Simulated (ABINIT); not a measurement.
Planning a run of ABINIT 10.8.3 on AlAs (F-43m). The input:

```
acell 3*1.0 Angstrom
rprim 
  -0.000000000000 2.830400000000 2.830400000000
  2.830400000000 0.000000000000 2.830400000000
  2.830400000000 2.830400000000 0.000000000000
ntypat 2
znucl 13 33
natom 2
typat 1 2
xred 
  0.000000000000 0.000000000000 0.000000000000
  0.250000000000 0.250000000000 0.250000000000
pp_dirpath "pseudos"
pseudos "Al.upf, As.upf"
ecut 38
ngkpt 6 6 6
nshiftk 1
shiftk 0 0 0
kptopt 1
chksymbreak 0
istwfk *1
occopt 1
irdwfk 1
optdriver 3
nband 144
ecuteps 7
inclvkb 2
awtr 1
symchi 1
gwcalctyp 1
nfreqre 0
nfreqim 16
indata_prefix "in"
outdata_prefix "out"
tmpdata_prefix "tmp"
```

```sh
OMP_NUM_THREADS=1 mpirun -n 4 abinit run.abi > log
```

**Question.** Estimate wall time and host memory on 4 MPI ranks of Intel Xeon Platinum 8259CL at 2.50GHz (Skylake/Cascade Lake), shared host.

It took 27 min; on shared hardware allow 14 min to 55 min. Peak host memory was 1.8 GiB.

[Paths, hosts, dates, memory and timing lines, banners, echoed tables and standing remarks are left out of the program output.]

[Logs are printed without paths, hosts, clocks, repeated set-up lines and the standing remarks that a program may print on its own settings, such as how far it seeks lower states.]

[Runs of the session that timed out or met a known fault of the program may be left out.]

[Hosts, paths, dates, database ids (printed as entryN), source tags and the programs' standing remarks are cut or masked in the printed files.]

[G0W0 gaps are taken among the corrected bands and points alone; a level outside them can change the order at an edge.]

[Where the unnamed code stands beside ABINIT at settings called matched, ABINIT's density can come from a denser mesh and the files from another edition; pairs whose starting gaps differed by over 0.03 eV were left out, so agreement reads better than it is.]
